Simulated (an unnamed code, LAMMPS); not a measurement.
# Charge trapping in glassy 62P2O5-14Al2O3-24BaO (mol %) (160 atoms)

Aim: add and remove one electron in glassy 62P2O5-14Al2O3-24BaO (mol %) (160 atoms), with atoms held and relaxed, and read trapping energy and localisation.

Calculated with the unnamed code; Kohn-Sham DFT, PBE, PAW (set soft_2), plane waves.

**1. Set-up**

The cell holds 160 atoms: 36 P, 8 Al, 7 Ba and 109 O. Its edges and angles: a = 13.273 Å, b = 13.273 Å, c = 13.273 Å, α = 90.0°, β = 90.0°, γ = 90.0°. 160 atoms (36 P, 8 Al, 7 Ba, 109 O) placed at random at 2.92 g/cm³, melted at 4000 K for 10 ps at fixed volume with the Morse and Coulomb pair potential with partial charges (Pedone, Malavasi, Menziani, Cormack and Segre, J. Phys. Chem. B 110, 11780 (2006)). Quenched from 4000 K to 300 K at 300 K/ps and fixed volume, held 10 ps at zero pressure.

What the set-up can't give: The quench rate of 300 K/ps is many orders above laboratory rates, so the cell is likely richer in defects and strain than a real sample. The starting topology of bonds comes from the classical model, and needn't be the one that DFT or experiment would give. Sampling is at Γ alone, for a cell whose shortest periodic width is 13 Å. Spin–orbit coupling is left out, which matters for the levels of the heavy elements.

**2. Single point at the start**

A single point comes first, to see the forces before anything moves.

Contents of input.yaml:

```yaml
crystal:
  lattice:
    - [13.27293, 0.0, 0.0]
    - [0.0, 13.27293, 0.0]
    - [0.0, 0.0, 13.27293]
  atoms:
    - { symbol: P, position: [0.94962, 0.7599, 0.17706] }
    - { symbol: P, position: [0.51028, 0.31651, 0.22165] }
    - { symbol: P, position: [0.03842, 0.8211, 0.73384] }
    - { symbol: P, position: [0.85878, 0.61622, 0.88968] }
    - { symbol: P, position: [0.87524, 0.23864, 0.46876] }
    - { symbol: P, position: [0.93121, 0.00867, 0.45667] }
    - { symbol: P, position: [0.7556, 0.43794, 0.99458] }
    - { symbol: P, position: [0.713, 0.92198, 0.49734] }
    - { symbol: P, position: [0.48362, 0.97304, 0.02801] }
    - { symbol: P, position: [0.37828, 0.36453, 0.62108] }
    - { symbol: P, position: [0.61051, 0.13412, 0.72861] }
    - { symbol: P, position: [0.77046, 0.06538, 0.04992] }
    - { symbol: P, position: [0.44622, 0.25212, 0.42876] }
    - { symbol: P, position: [0.57807, 0.71114, 0.23644] }
    - { symbol: P, position: [0.69185, 0.16436, 0.23165] }
    - { symbol: P, position: [0.22627, 0.86367, 0.19039] }
    - { symbol: P, position: [0.24242, 0.12508, 0.71822] }
    - { symbol: P, position: [0.04541, 0.74695, 0.95978] }
    - { symbol: P, position: [0.28234, 0.51824, 0.20657] }
    - { symbol: P, position: [0.4256, 0.0134, 0.65972] }
    - { symbol: P, position: [0.73212, 0.84647, 0.12983] }
    - { symbol: P, position: [0.13126, 0.19037, 0.18906] }
    - { symbol: P, position: [0.29372, 0.27447, 0.8904] }
    - { symbol: P, position: [0.04064, 0.97969, 0.25136] }
    - { symbol: P, position: [0.66088, 0.27402, 0.54127] }
    - { symbol: P, position: [0.15782, 0.53192, 0.39972] }
    - { symbol: P, position: [0.08907, 0.38008, 0.93683] }
    - { symbol: P, position: [0.22592, 0.16523, 0.48586] }
    - { symbol: P, position: [0.20018, 0.93144, 0.97638] }
    - { symbol: P, position: [0.41197, 0.84384, 0.32486] }
    - { symbol: P, position: [0.01794, 0.05143, 0.77379] }
    - { symbol: P, position: [0.50408, 0.66792, 0.80238] }
    [... 122 atom lines left out ...]
    - { symbol: O, position: [0.85166, 0.96242, 0.81364] }
    - { symbol: O, position: [0.13175, 0.67084, 0.98519] }
    - { symbol: O, position: [0.32849, 0.04728, 0.71218] }
    - { symbol: O, position: [0.08094, 0.19238, 0.08661] }
    - { symbol: O, position: [0.33843, 0.21843, 0.97903] }
    - { symbol: O, position: [0.60479, 0.6028, 0.77484] }
kpoints:
  mp_grid: { grid: [1, 1, 1] }
hamiltonian:
  xc: pbe
scf:
  occupations: { method: fixed }
output:
  forces: true
```

Command:

```bash
$ dft run input.yaml --threads 8 --pin off --max-ram 15872MiB --backend cpu --events-out ev --progress --plain --runs-dir out
```

The log of the run:

```text
[...]
Pseudopotentials: kind: paw
Pseudopotential: P, paw, valence charge 5, recommended cutoff 420 eV (normal), P.paw
Pseudopotential: Al, paw, valence charge 3, recommended cutoff 420 eV (normal), Al.paw
Pseudopotential: Ba, paw, valence charge 10, recommended cutoff 420 eV (normal), Ba.paw
Pseudopotential: O, paw, valence charge 6, recommended cutoff 420 eV (normal), O.paw
[...]
Crystal: 160 atoms, lattice volume = 2338.301 Å³
Basis set: ecut = 420 eV, 45769 PW (Γ), exchange–correlation on 180×180×180 points (8 copies of the dense FFT grid, shifted against one another)
Bands: 624, of which v1, the nominal top of the filled ones, is band 464 counted from 1 (463 counted from 0)
Symmetry: 1 space group operations
Space group: P1 (ITA 1), of the structure as read, at distance tolerance 1.3e-4 Å
k-points: 1
[...]
Initial density: superposition of atomic densities (neutral atoms: chi_scale 0, normalization atom), corrected by the library's trained network
Initial wavefunctions: pseudopotential atomic-orbital guess
[...]
SCF iter   1: F=—  HF=-135070.202580 eV  |F-HF|=—  |Δ(HF+E_count)|=         —  Δρ=5.37e-3  dr2=1.20e0  ethr=1.77e-3  ⟨swp⟩=7.0  Hψ=2261  notcnv=0  defer=158
preconditioner: auto → Resta (q_TF=auto, 2.339 Å⁻¹)  ε∞=3.1  [insulator: Δε(μ)=1.922 eV  Ē_g=16.150 eV  n_scr=484 (ndim 8)  ℏωp=23.2 eV  f_vac=0.180  ε∞_Penn≈3.1]
SCF iter   2: F=—  HF=-135069.939374 eV  |F-HF|=—  |Δ(HF+E_count)|=   2.63e-1  Δρ=2.86e-3  dr2=2.50e-1  ethr=1.30e-4  ⟨swp⟩=4.0  Hψ=1035  notcnv=0  defer=158
SCF iter   3: F=—  HF=-135069.887164 eV  |F-HF|=—  |Δ(HF+E_count)|=   5.22e-2  Δρ=1.18e-3  dr2=7.70e-2  ethr=2.69e-5  ⟨swp⟩=3.0  Hψ=993  notcnv=0  defer=145
automatic band count: iteration 3 solves 611 bands in place of 624: the levels show a gap, and the empty bands left out lie too high to hold charge; the band table lists the bands solved (type scf.n_extra_bands for more)
SCF iter   4: F=—  HF=-135069.865121 eV  |F-HF|=—  |Δ(HF+E_count)|=   2.20e-2  Δρ=5.59e-4  dr2=8.04e-3  ethr=8.30e-6  ⟨swp⟩=4.0  Hψ=885  notcnv=0  defer=145
SCF iter   5: F=—  HF=-135069.864169 eV  |F-HF|=—  |Δ(HF+E_count)|=   9.52e-4  Δρ=3.07e-4  dr2=1.97e-3  ethr=8.66e-7  ⟨swp⟩=3.0  Hψ=1087  notcnv=0  defer=145
[...]
SCF iter  10: F=—  HF=-135069.864417 eV  |F-HF|=—  |Δ(HF+E_count)|=   1.78e-7  Δρ=3.41e-6  dr2=2.52e-7  ethr=1.11e-10  ⟨swp⟩=3.0  Hψ=1034  notcnv=0  defer=145
SCF iter  11: F=-135069.864417 eV  HF=-135069.864417 eV  |F-HF|=3.09e-9  |Δ(HF+E_count)|=   1.61e-8  Δρ=1.02e-6  dr2=2.53e-8  ethr=1.08e-11  ⟨swp⟩=6.0  Hψ=1976  notcnv=0
SCF 1 converged in 11 iterations: F = -135069.864417 eV  dr2 = 2.53e-8
[...]
SCF converged after 11 iterations
Free energy (F): -135069.864417 eV
Harris-Foulkes:  -135069.864417 eV  (|F-HF|=3.09e-9)
Internal energy: -135069.864417 eV  (E = F + TS)
E sigma→0 (E₀):  -135069.864417 eV
Fermi energy:    5.187223 eV
--- Per-component energies (eV) ---
[...]
Σ components = -135069.864417   (vs F -135069.864417, Δ=0.00e0)
--- Forces (eV/Å), atoms counted from 1 ---
  atom   1  P      0.75888527    -1.04554493     2.18374802
  atom   2  P     -0.28324817    -4.45852141    -0.98363568
  atom   3  P     -0.56405429    -1.50211691    -1.94666189
  atom   4  P     -1.29379902     0.13041455     0.58219910
[...]
atom 160  O      0.41861128     1.17381291    -0.83208105
  max |Σ_I F_I| component: 6.00e-5 eV/Å
```

The job ended after 23 s (8 threads of Arm Neoverse V2, shared host; peak memory 3.4 GiB; 3 min of CPU time).

The r.m.s. force at the start is 1.6 eV/Å.

**3. Relaxation**

With the cell held, the atoms are moved downhill towards a nearby minimum.

Contents of input.yaml:

```yaml
crystal:
  lattice:
    - [13.27293, 0.0, 0.0]
    - [0.0, 13.27293, 0.0]
    - [0.0, 0.0, 13.27293]
  atoms:
    [... the 160 atom lines of step 2 ...]
kpoints:
  mp_grid: { grid: [1, 1, 1] }
hamiltonian:
  xc: pbe
scf:
  occupations: { method: fixed }
output:
  forces: true
relax:
  f_tol: 0.05
  max_steps: 120
```

The log of the run:

```text
[...]
Pseudopotentials: kind: paw
Pseudopotential: P, paw, valence charge 5, recommended cutoff 420 eV (normal), P.paw
Pseudopotential: Al, paw, valence charge 3, recommended cutoff 420 eV (normal), Al.paw
Pseudopotential: Ba, paw, valence charge 10, recommended cutoff 420 eV (normal), Ba.paw
Pseudopotential: O, paw, valence charge 6, recommended cutoff 420 eV (normal), O.paw
[... 5 lines on functional and potentials left out ...]
Crystal: 160 atoms, lattice volume = 2338.301 Å³
Basis set: ecut = 420 eV, 45769 PW (Γ), exchange–correlation on 180×180×180 points (8 copies of the dense FFT grid, shifted against one another)
Bands: 624, of which v1, the nominal top of the filled ones, is band 464 counted from 1 (463 counted from 0)
Symmetry: 1 space group operations
Space group: P1 (ITA 1), of the structure as read, at distance tolerance 1.3e-4 Å
k-points: 1
[... 9 lines on functional and potentials left out ...]
Initial density: superposition of atomic densities (neutral atoms: chi_scale 0, normalization atom), corrected by the library's trained network
Initial wavefunctions: pseudopotential atomic-orbital guess
[...]
SCF iter   1: F=—  HF=-135070.202592 eV  |F-HF|=—  |Δ(HF+E_count)|=         —  Δρ=5.37e-3  dr2=1.20e0  ethr=1.77e-3  ⟨swp⟩=7.0  Hψ=2261  notcnv=0  defer=158
preconditioner: auto → Resta (q_TF=auto, 2.339 Å⁻¹)  ε∞=3.1  [insulator: Δε(μ)=1.922 eV  Ē_g=16.150 eV  n_scr=484 (ndim 8)  ℏωp=23.2 eV  f_vac=0.180  ε∞_Penn≈3.1]
SCF iter   2: F=—  HF=-135069.939390 eV  |F-HF|=—  |Δ(HF+E_count)|=   2.63e-1  Δρ=2.86e-3  dr2=2.50e-1  ethr=1.30e-4  ⟨swp⟩=4.0  Hψ=1035  notcnv=0  defer=158
SCF iter   3: F=—  HF=-135069.887171 eV  |F-HF|=—  |Δ(HF+E_count)|=   5.22e-2  Δρ=1.18e-3  dr2=7.70e-2  ethr=2.69e-5  ⟨swp⟩=3.0  Hψ=993  notcnv=0  defer=145
automatic band count: iteration 3 solves 611 bands in place of 624: the levels show a gap, and the empty bands left out lie too high to hold charge; the band table lists the bands solved (type scf.n_extra_bands for more)
SCF iter   4: F=—  HF=-135069.865119 eV  |F-HF|=—  |Δ(HF+E_count)|=   2.21e-2  Δρ=5.59e-4  dr2=8.04e-3  ethr=8.30e-6  ⟨swp⟩=4.0  Hψ=885  notcnv=0  defer=145
SCF iter   5: F=—  HF=-135069.864553 eV  |F-HF|=—  |Δ(HF+E_count)|=   5.66e-4  Δρ=3.07e-4  dr2=1.97e-3  ethr=8.66e-7  ⟨swp⟩=3.0  Hψ=1087  notcnv=0  defer=145
SCF iter   6: F=—  HF=-135069.864360 eV  |F-HF|=—  |Δ(HF+E_count)|=   1.92e-4  Δρ=8.81e-5  dr2=1.62e-4  ethr=2.12e-7  ⟨swp⟩=3.0  Hψ=879  notcnv=0  defer=145
SCF iter   7: F=-135069.864393 eV  HF=-135069.864415 eV  |F-HF|=2.21e-5  |Δ(HF+E_count)|=   5.49e-5  Δρ=4.80e-5  dr2=4.93e-5  ethr=6.73e-9  ⟨swp⟩=4.0  Hψ=2596  notcnv=0
SCF 1 converged in 7 iterations: F = -135069.864393 eV  dr2 = 4.93e-5
[...]
relax step  10: F+E_penalty+E_count = -135090.17964139 eV  Δ(F+E_penalty+E_count) = -4.460e-1 eV  max|allowed force component| = 5.592e-1 eV/Å  Δτ_max = 0.1965 Å  (7 SCF iters, dr2 threshold 9.00e-5 eV, accepted)
relax step  15: F+E_penalty+E_count = -135091.60153625 eV  Δ(F+E_penalty+E_count) = -1.518e-1 eV  max|allowed force component| = 3.923e-1 eV/Å  Δτ_max = 0.2000 Å  (6 SCF iters, dr2 threshold 1.00e-4 eV, accepted)
relax step  20: F+E_penalty+E_count = -135091.93147528 eV  Δ(F+E_penalty+E_count) = -7.201e-2 eV  max|allowed force component| = 4.161e-1 eV/Å  Δτ_max = 0.1500 Å  (6 SCF iters, dr2 threshold 1.00e-4 eV, accepted)
relax step  25: F+E_penalty+E_count = -135092.19368069 eV  Δ(F+E_penalty+E_count) = -3.720e-2 eV  max|allowed force component| = 4.617e-1 eV/Å  Δτ_max = 0.1942 Å  (7 SCF iters, dr2 threshold 1.33e-5 eV, accepted)
relax step  30: F+E_penalty+E_count = -135092.24845441 eV  Δ(F+E_penalty+E_count) = +6.993e-2 eV  max|allowed force component| = 5.788e-1 eV/Å  Δτ_max = 0.2000 Å  (8 SCF iters, dr2 threshold 2.02e-5 eV, rejected (line search))
relax step  35: F+E_penalty+E_count = -135092.71504430 eV  Δ(F+E_penalty+E_count) = -7.261e-2 eV  max|allowed force component| = 4.840e-1 eV/Å  Δτ_max = 0.2000 Å  (6 SCF iters, dr2 threshold 7.34e-5 eV, accepted)
relax step  40: F+E_penalty+E_count = -135092.82861114 eV  Δ(F+E_penalty+E_count) = -4.111e-2 eV  max|allowed force component| = 1.052e-1 eV/Å  Δτ_max = 0.0975 Å  (10 SCF iters, accepted)
relax step  45: F+E_penalty+E_count = -135092.87549284 eV  Δ(F+E_penalty+E_count) = -8.946e-3 eV  max|allowed force component| = 1.227e-1 eV/Å  Δτ_max = 0.0993 Å  (7 SCF iters, dr2 threshold 6.52e-6 eV, accepted)
relax step  50: F+E_penalty+E_count = -135092.93010603 eV  Δ(F+E_penalty+E_count) = -1.307e-2 eV  max|allowed force component| = 8.125e-2 eV/Å  Δτ_max = 0.1205 Å  (9 SCF iters, accepted)
relax step  55: F+E_penalty+E_count = -135092.97820541 eV  Δ(F+E_penalty+E_count) = -5.407e-3 eV  max|allowed force component| = 1.274e-1 eV/Å  Δτ_max = 0.0556 Å  (7 SCF iters, dr2 threshold 4.93e-6 eV, accepted)
relax step  60: F+E_penalty+E_count = -135093.01416448 eV  Δ(F+E_penalty+E_count) = -4.217e-3 eV  max|allowed force component| = 9.072e-2 eV/Å  Δτ_max = 0.0241 Å  (6 SCF iters, dr2 threshold 7.57e-6 eV, accepted)
Step cancelled. What follows is not a result of the run: it is the report of the last solve that finished, which converged after 6 SCF iterations.
Free energy (F): -135093.014164 eV
Harris-Foulkes:  -135093.014165 eV  (|F-HF|=6.09e-8)
Internal energy: -135093.014164 eV  (E = F + TS)
E sigma→0 (E₀):  -135093.014164 eV
Fermi energy:    3.579739 eV
--- Per-component energies (eV) ---
[...]
Σ components = -135093.014164   (vs F -135093.014164, Δ=0.00e0)
--- Forces (eV/Å), atoms counted from 1 ---
  atom   1  P      0.00461872    -0.01865699    -0.01235990
  atom   2  P      0.01298086    -0.01216119     0.03184120
  atom   3  P      0.00405812    -0.06357745     0.01558478
  atom   4  P     -0.00763219    -0.01564518    -0.05874281
[...]
atom 160  O     -0.00233782    -0.00587385     0.00157627
  max |Σ_I F_I| component: 4.28e-4 eV/Å
End of that report.
Error: SIGTERM received: cancelled by the caller after 60 completed ionic steps
```

Wall time 17 min (8 threads); peak memory 3.4 GiB.

The relaxation was stopped at its limit after 60 steps, 23.1 eV below its start, with a largest force component of 0.091 eV/Å.

(Continued in part 2 of 4.)

[Logs are printed without paths, hosts, clocks, repeated set-up lines and the standing remarks that a program may print on its own settings, such as how far it seeks lower states.]

[Hosts, paths, dates, database ids (printed as entryN), source tags and the programs' standing remarks are cut or masked in the printed files.]
